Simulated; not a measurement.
Consider CrTe2 (P-3m1).

```xyz
3
Lattice="2.7317 -2.7317 0.0000 -2.7317 0.0000 2.7317 -3.5793 -3.5793 -3.5793" Properties=species:S:1:pos:R:3 pbc="T T T"
Cr   -1.7897   -1.7897   -1.7897
Te   -1.8130   -1.8130    0.9187
Te   -1.7663   -4.4980   -1.7663
```

The cell and positions are those that the Materials Project relaxed with its own functionals (PBE, PBE+U or r2SCAN), kept fixed. Spin-orbit coupling is left out unless a run names it. PAW set soft_2, made with PBE.

A constrained-RPA run (non-magnetic LDA; Cr t2g + anion p, bands v7 to c2, 6×6×4 mesh, medium accuracy) builds 9 functions on bands 6.2 eV wide, with 14.0 electrons in the window. The bare on-site interaction is 17.7 eV and the bare J 0.63 eV.

Q: Estimate U, U′ and J.

On the Cr t2g shell, U = 2.78 eV (16 % of the bare value), U′ = 1.82 eV, J = 0.47 eV.

The parent state is non-magnetic and the interaction static (zero frequency); U depends on the window and the orbitals, so it belongs to this model alone. A window that holds the anion p bands defines a model with explicit ligands; its U belongs to that model and is not the U of DFT+U.

Run time: 24 min on 4 threads of Arm Neoverse V2, shared host (SCF and constrained RPA, LDA, CrTe2, 3 atoms, k-mesh 12×12×4, cutoff 420 eV, screening k-mesh 6×6×4).

[Paths, hosts, dates, memory and timing lines, banners, echoed tables and standing remarks are left out of the program output.]

[Logs are printed without paths, hosts, clocks, repeated set-up lines and the standing remarks that a program may print on its own settings, such as how far it seeks lower states.]

[Runs of the session that timed out or met a known fault of the program may be left out.]

[Hosts, paths, dates, database ids (printed as entryN), source tags and the programs' standing remarks are cut or masked in the printed files.]
